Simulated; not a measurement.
# Al_i (6-fold void) (+3) in a 54-atom cell of AlN (F-43m), part 2 of 2

Aim: the structure, spin and electronic states of Al_i (6-fold void) in AlN (F-43m) with charge +3. The model is a cell of 54 host atoms with 1 Al put in.

Plane-wave PAW DFT, r2SCAN and PBEsol; relaxation and single points of a defect supercell at fixed charge in a uniform background.

So far: The starting structure; Relaxing the atoms, r2SCAN.

## 3. Single point

Level of this step: plane-wave PAW DFT, r2SCAN; single point of a charged defect supercell on the structure relaxed with r2SCAN; PAW set soft_1.

The relaxed structure is kept and the sampling changed to a 2×2×2 shifted mesh. This run also reports how far each state near the gap is spread.

The sampling is now a 2×2×2 shifted mesh.

File qp3.point/input.yaml:

```yaml
crystal:
  checkpoint: "../qp3.relax.run"
  host: checkpoint
total_charge: 3
basis:
  ecutwfc: 500
  xc_grid: 2
hamiltonian:
  xc: r2scan
  pseudopotentials: { kind: paw, paw: { folder: soft_1 } }
kpoints:
  mp_grid: { grid: [2, 2, 2], shift: [0.5, 0.5, 0.5] }
scf:
  occupations: { method: fermi_dirac, width: 0.01 }
  max_iter: 100
output:
  forces: true
  eigenvalues: true
  charged_corrections:
    epsilon: 4.64
    static_epsilon: 8.51
    defect_position: [0.875, 0.208333, 0.208333]
  eigenstates: { localisation: true }
  populations: true
checkpoint:
  read: "../qp3.relax.run"
  write: "../qp3.point.run"
  compress: false
  write_wavefunctions: false
  write_every: 100000
```

Run with:

```bash
$ dft run input.yaml --threads 4 --pin off --max-ram 7536MiB --backend cpu --events-out ev --progress --plain --runs-dir out
```

Numbers of over 12 decimals in the logs are rounded to 6 here.

Log:

```text
[...]
Warning: the atoms were moved onto the symmetric positions of the space group found under crystal.symmetry.tolerance 1.0e-5 (fractional; [...]
Warning: at least one further symmetry operation maps every atom of the structure, as the run holds it, onto an atom to within 2.49e-5 (fractional), and is not used: no operation is sought that the atoms, as the run holds them, miss by more than 2.00e-5, [...]
Warning: checkpoint.read: the run can stay near the saved state's solution: 38 site(s) moved relative to the saved geometry (max |Δs| = 3.944e-6 fractional); [...]
crystal.checkpoint: the structure is that of <dir>, a `relax` run, at its step 12: its result, under r2scan at a charge of 3 e; 55 atoms read, 0 with a starting moment; crystal.structure_sha256 for this input is
[...]
Crystal: 55 atoms, lattice volume = 563.102 Å³
Basis set: ecut = 500 eV, 14331 PW (Γ), exchange–correlation on 144×144×144 points (8 copies of the dense FFT grid, shifted against one another)
Bands: 163, of which v1, the nominal top of the filled ones, is band 108 counted from 1 (107 counted from 0)
Symmetry: 2 space group operations
[...]
k-points: 3 of 8 (time reversal used)
[...]
SCF iter   7: F=-25632.787812 eV  HF=-25632.787812 eV  |F-HF|=1.84e-9  |Δ(HF+E_count)|=   5.53e-8  Δρ=1.13e-6  dr2=6.70e-9  dr2_τ=5.48e-10  ethr=4.63e-11  ⟨swp⟩=11.7  Hψ=2292  notcnv=0
SCF 1 converged in 7 iterations: F = -25632.787812 eV  dr2 = 6.70e-9
[...]
SCF converged after 7 iterations
Free energy (F): -25632.787812 eV
[...]
Internal energy: -25632.787812 eV  (E = F + TS)
E sigma→0 (E₀):  -25632.787812 eV
Fermi energy:    9.026267 eV
[...]
--- Forces (eV/Å), atoms counted from 1 ---
  atom   1  Al     0.01166234     0.03493185     0.03536228
  atom   2  N     -0.10408646     0.08243624     0.08218089
  atom   3  Al     0.03333251     0.03859153     0.03306563
  [... 3 atoms left out ...]
  atom   7  Al     0.03253732     0.03253732     0.03845261
  [... 1 atom left out ...]
  atom   9  Al     0.03100661     0.03100661     0.03035830
  [... 28 atoms left out ...]
  atom  38  N     -0.07508432    -0.07508432    -0.07531810
  [... 1 atom left out ...]
  atom  40  N      0.08162415     0.08162415    -0.10378651
  [... 3 atoms left out ...]
  atom  44  N      0.08243624    -0.10408646     0.08218089
  atom  45  Al     0.03859153     0.03333251     0.03306563
  atom  46  N     -0.05729104    -0.03456168    -0.03440328
  [... 8 atoms left out ...]
  atom  55  Al    -0.04425183    -0.04425183    -0.04502943
  max |Σ_I F_I| component: 3.58e-2 eV/Å
--- Charged-cell corrections in eV (Makov–Payne, q = +3.000 e, ε = 4.640 of the electrons, 8.510 with the ions) ---
[...]
E_corr1          = +4.884539  (monopole, q²α_M/2εL)
  F Makov-Payne    = n/a  (the rows are of the electrons' constant alone; dft place-levels tells what screens the charge)
[...]
--- Band table (eV) ---
[...]
[... further k-points left out ...]
--- Löwdin populations: 55 sites ---
  site symbol       q [e]
     0     Al      1.8300
     1      N      5.9745
     2     Al      1.8309
  [... 3 atoms left out ...]
     6     Al      1.8309
  [... 1 atom left out ...]
     8     Al      1.8252
  [... 28 atoms left out ...]
    37      N      5.9752
  [... 1 atom left out ...]
    39      N      5.9745
  [... 3 atoms left out ...]
    43      N      5.9745
    44     Al      1.8309
    45      N      6.0349
  [... 8 atoms left out ...]
    54     Al      1.9530
  spilling = 0.008149 (of n_electrons = 216.000000)
```

Elapsed: 35 s, on 4 threads of Arm Neoverse V1, shared host; peak memory 2 GiB.

In the SCF lines HF is the Harris–Foulkes energy and dr2 the Hartree energy of the density residual, in eV; the loop may stop once dr2 is under the threshold and the program's other checks hold. Hψ counts applications of the Hamiltonian.

Under r2SCAN at a 2×2×2 shifted mesh the largest force component on this structure is 0.10 eV/Å, so it isn't at rest in these settings.

From eigenstates.tsv, first k-point; energies on the run's zero. The participation number counts the atoms that a state is spread over, of 55; bands count from 0.

| spin | band | energy (eV) | occupation | participation | largest share on | share |
| --- | --- | --- | --- | --- | --- | --- |
| both | 102 | 6.596 | 2.00 | 12.9 | N36 | 0.21 |
| both | 103 | 6.614 | 2.00 | 24.7 | N18 | 0.06 |
| both | 104 | 6.676 | 2.00 | 22.9 | N36 | 0.12 |
| both | 105 | 6.676 | 2.00 | 22.9 | N36 | 0.12 |
| both | 106 | 6.959 | 2.00 | 17.6 | N34 | 0.14 |
| both | 107 | 6.959 | 2.00 | 17.6 | N18 | 0.12 |
| both | 108 | 11.771 | 0.00 | 45.9 | Al55 | 0.04 |
| both | 109 | 11.771 | 0.00 | 45.9 | Al55 | 0.04 |
| both | 110 | 11.903 | 0.00 | 41.8 | Al55 | 0.05 |
| both | 111 | 12.021 | 0.00 | 50.6 | N38 | 0.04 |
| both | 112 | 12.575 | 0.00 | 42.5 | Al41 | 0.05 |

Under r2SCAN at the first k-point of a 2×2×2 shifted mesh, the highest filled state is spread over 18 of 55 atoms, and the lowest empty one, 4.81 eV above it, is spread over 46 of 55 atoms.

Löwdin populations of the atoms near the centre, and their excess over far atoms of the same element, which can also hold differences between inequivalent host sites (the log counts sites from 0):

| atom | distance from the centre (Å) | electrons | excess |
| --- | --- | --- | --- |
| Al55 | 0.93 | 1.953 | 0.103 |
| N40 | 1.73 | 5.974 | -0.052 |
| N44 | 1.74 | 5.975 | -0.052 |
| N2 | 1.74 | 5.975 | -0.052 |
| Al45 | 2.02 | 1.831 | -0.019 |
| Al3 | 2.02 | 1.831 | -0.019 |
| Al7 | 2.02 | 1.831 | -0.019 |
| N38 | 2.74 | 5.975 | -0.051 |

## 4. Single point, PBEsol

PBEsol on the same structure is run to see how far the result rests on the functional, though not on the errors that semilocal functionals share.

File qp3.pbesol/input.yaml:

```yaml
crystal:
  checkpoint: "../qp3.relax.run"
  host: checkpoint
total_charge: 3
basis:
  ecutwfc: 420
  xc_grid: 2
hamiltonian:
  xc: pbesol
  pseudopotentials: { kind: paw, paw: { folder: soft_1 }, xc_functional: pbe }
kpoints:
  mp_grid: { grid: [2, 2, 2], shift: [0.5, 0.5, 0.5] }
scf:
  occupations: { method: fermi_dirac, width: 0.01 }
  max_iter: 100
output:
  forces: true
  eigenvalues: true
  charged_corrections:
    epsilon: 4.64
    static_epsilon: 8.51
    defect_position: [0.875, 0.208333, 0.208333]
checkpoint:
  write: "../qp3.pbesol.run"
  compress: false
  write_wavefunctions: false
  write_every: 100000
```

Log:

```text
[...]
Crystal: 55 atoms, lattice volume = 563.102 Å³
Basis set: ecut = 420 eV, 10969 PW (Γ), exchange–correlation on 128×128×128 points (8 copies of the dense FFT grid, shifted against one another)
Bands: 163, of which v1, the nominal top of the filled ones, is band 108 counted from 1 (107 counted from 0)
Symmetry: 2 space group operations
[...]
k-points: 3 of 8 (time reversal used)
[...]
SCF iter   1: F=—  HF=-25055.747562 eV  |F-HF|=—  |Δ(HF+E_count)|=         —  Δρ=1.47e-1  dr2=1.50e2  ethr=3.10e-3  ⟨swp⟩=5.7  Hψ=2078  notcnv=0  defer=79
[...]
SCF iter   5: F=—  HF=-25008.786840 eV  |F-HF|=—  |Δ(HF+E_count)|=   6.53e-3  Δρ=3.50e-4  dr2=7.69e-4  ethr=4.45e-6  ⟨swp⟩=2.7  Hψ=637  notcnv=0  defer=35
[...]
E sigma→0 (E₀):  -25008.787109 eV
Fermi energy:    8.826740 eV
[...]
--- Forces (eV/Å), atoms counted from 1 ---
  atom   1  Al     0.02279506     0.03190892     0.03228272
  atom   2  N     -0.19555378     0.17277717     0.17259149
  atom   3  Al     0.03329736     0.02649978     0.03302982
  [... 3 atoms left out ...]
  atom   7  Al     0.03255383     0.03255383     0.02630481
  [... 1 atom left out ...]
  atom   9  Al     0.00788525     0.00788525     0.00684231
  [... 28 atoms left out ...]
  atom  38  N     -0.16499853    -0.16499853    -0.16520912
  [... 1 atom left out ...]
  atom  40  N      0.17183450     0.17183450    -0.19506250
  [... 3 atoms left out ...]
  atom  44  N      0.17277717    -0.19555378     0.17259149
  atom  45  Al     0.02649978     0.03329736     0.03302982
  atom  46  N     -0.03433154     0.03608227     0.03600864
  [... 8 atoms left out ...]
  atom  55  Al    -0.04229677    -0.04229677    -0.04320836
  max |Σ_I F_I| component: 2.77e-6 eV/Å
[...]
E_corr1          = +4.884539  (monopole, q²α_M/2εL)
[...]
--- Band table (eV) ---
[...]
[... further k-points left out ...]
[key lines of the parts left out:]
SCF converged after 9 iterations
Free energy (F): -25008.787109 eV
```

The job ended after 16 s (4 threads; peak memory 1.5 GiB; 63 s of CPU time).

Under PBEsol at a 2×2×2 shifted mesh the largest force component on this structure is 0.20 eV/Å, so it isn't at rest in these settings. Filled and empty levels lie 3.43 eV apart.

From the caveats of place-levels on the r2SCAN run of this state at a 2×2×2 shifted mesh, each cut to its opening words:

- charge +3: how wide its charge is, is not read beside other atoms or cores, and a band state would take no correction
- charge +3: its alignment with the host at atomic sites is doubtful: the mean over the far sites moves by -0.0842 eV from their farther parts to their nearer, more than [...]
- charge +3: the far atoms show a dipole or second moment of the defect's charge, for which the correction takes or leaves out 0.429 eV: further moments aren't read, and [...]

## 5. Results

* charge: +3
* total moment: none, the run has no spin polarisation
* energy gained in the first finished relaxation of this state as set up: 15.50 eV, from the start as set up
* largest displacement from the places given at the start (r2SCAN): 0.93 Å
* neighbours of Al55 (r2SCAN): N 1.81, N 1.81, N 1.81, N 1.81, Al 2.41, Al 2.41, Al 2.41, Al 2.41, Al 2.41, Al 2.41 Å
* highest filled state at the first k-point: spread over 18 of 55 atoms
* lowest empty state at the first k-point: 4.81 eV above it, spread over 46 of 55 atoms

At charge +3 the cell relaxes by 15.50 eV from its start (a figure that depends in part on that start) in its first finished relaxation; after the last one (r2SCAN) atoms stand up to 0.93 Å from the places given at the start; at the first k-point the highest filled state is spread over 18 of 55 atoms and the lowest empty one lies 4.81 eV above it. place-levels (r2SCAN) holds charge +3 at 0 μB, and puts (+3/+2) at 3.06 eV above the valence top, with a gap of 3.92 eV. The energy fell by 15.500 eV from the randomly displaced start; against the sites as typed, Al55 ends farthest off, by 0.93 Å, once the mean shift is taken out. Al55 ends 0.93 Å from where it was put, so the defect's name tells the start alone. Under r2SCAN at a 2×2×2 shifted mesh the largest force component on this structure is 0.10 eV/Å, so it isn't at rest in these settings. Against a neutral run at the same places, place-levels reads the difference in charge as wide (2.49 Å where it is widest against the cell, wide from 1.31 Å); the carrier so read can be that of either run. What this leaves open: r2SCAN makes the gap too small and tends to spread out bound carriers; force components of up to 0.10 eV/Å remain in a run at the final settings.

[Logs are printed without paths, hosts, clocks, repeated set-up lines and the standing remarks that a program may print on its own settings, such as how far it seeks lower states.]

[Hosts, paths, dates, database ids (printed as entryN), source tags and the programs' standing remarks are cut or masked in the printed files.]

[A defect's name tells the site on which it was built; relaxed atoms can leave that site.]

[For some hosts the program warned that the k-mesh of the response run may be too coarse for force constants and the static dielectric constant; such warnings are not shown here.]
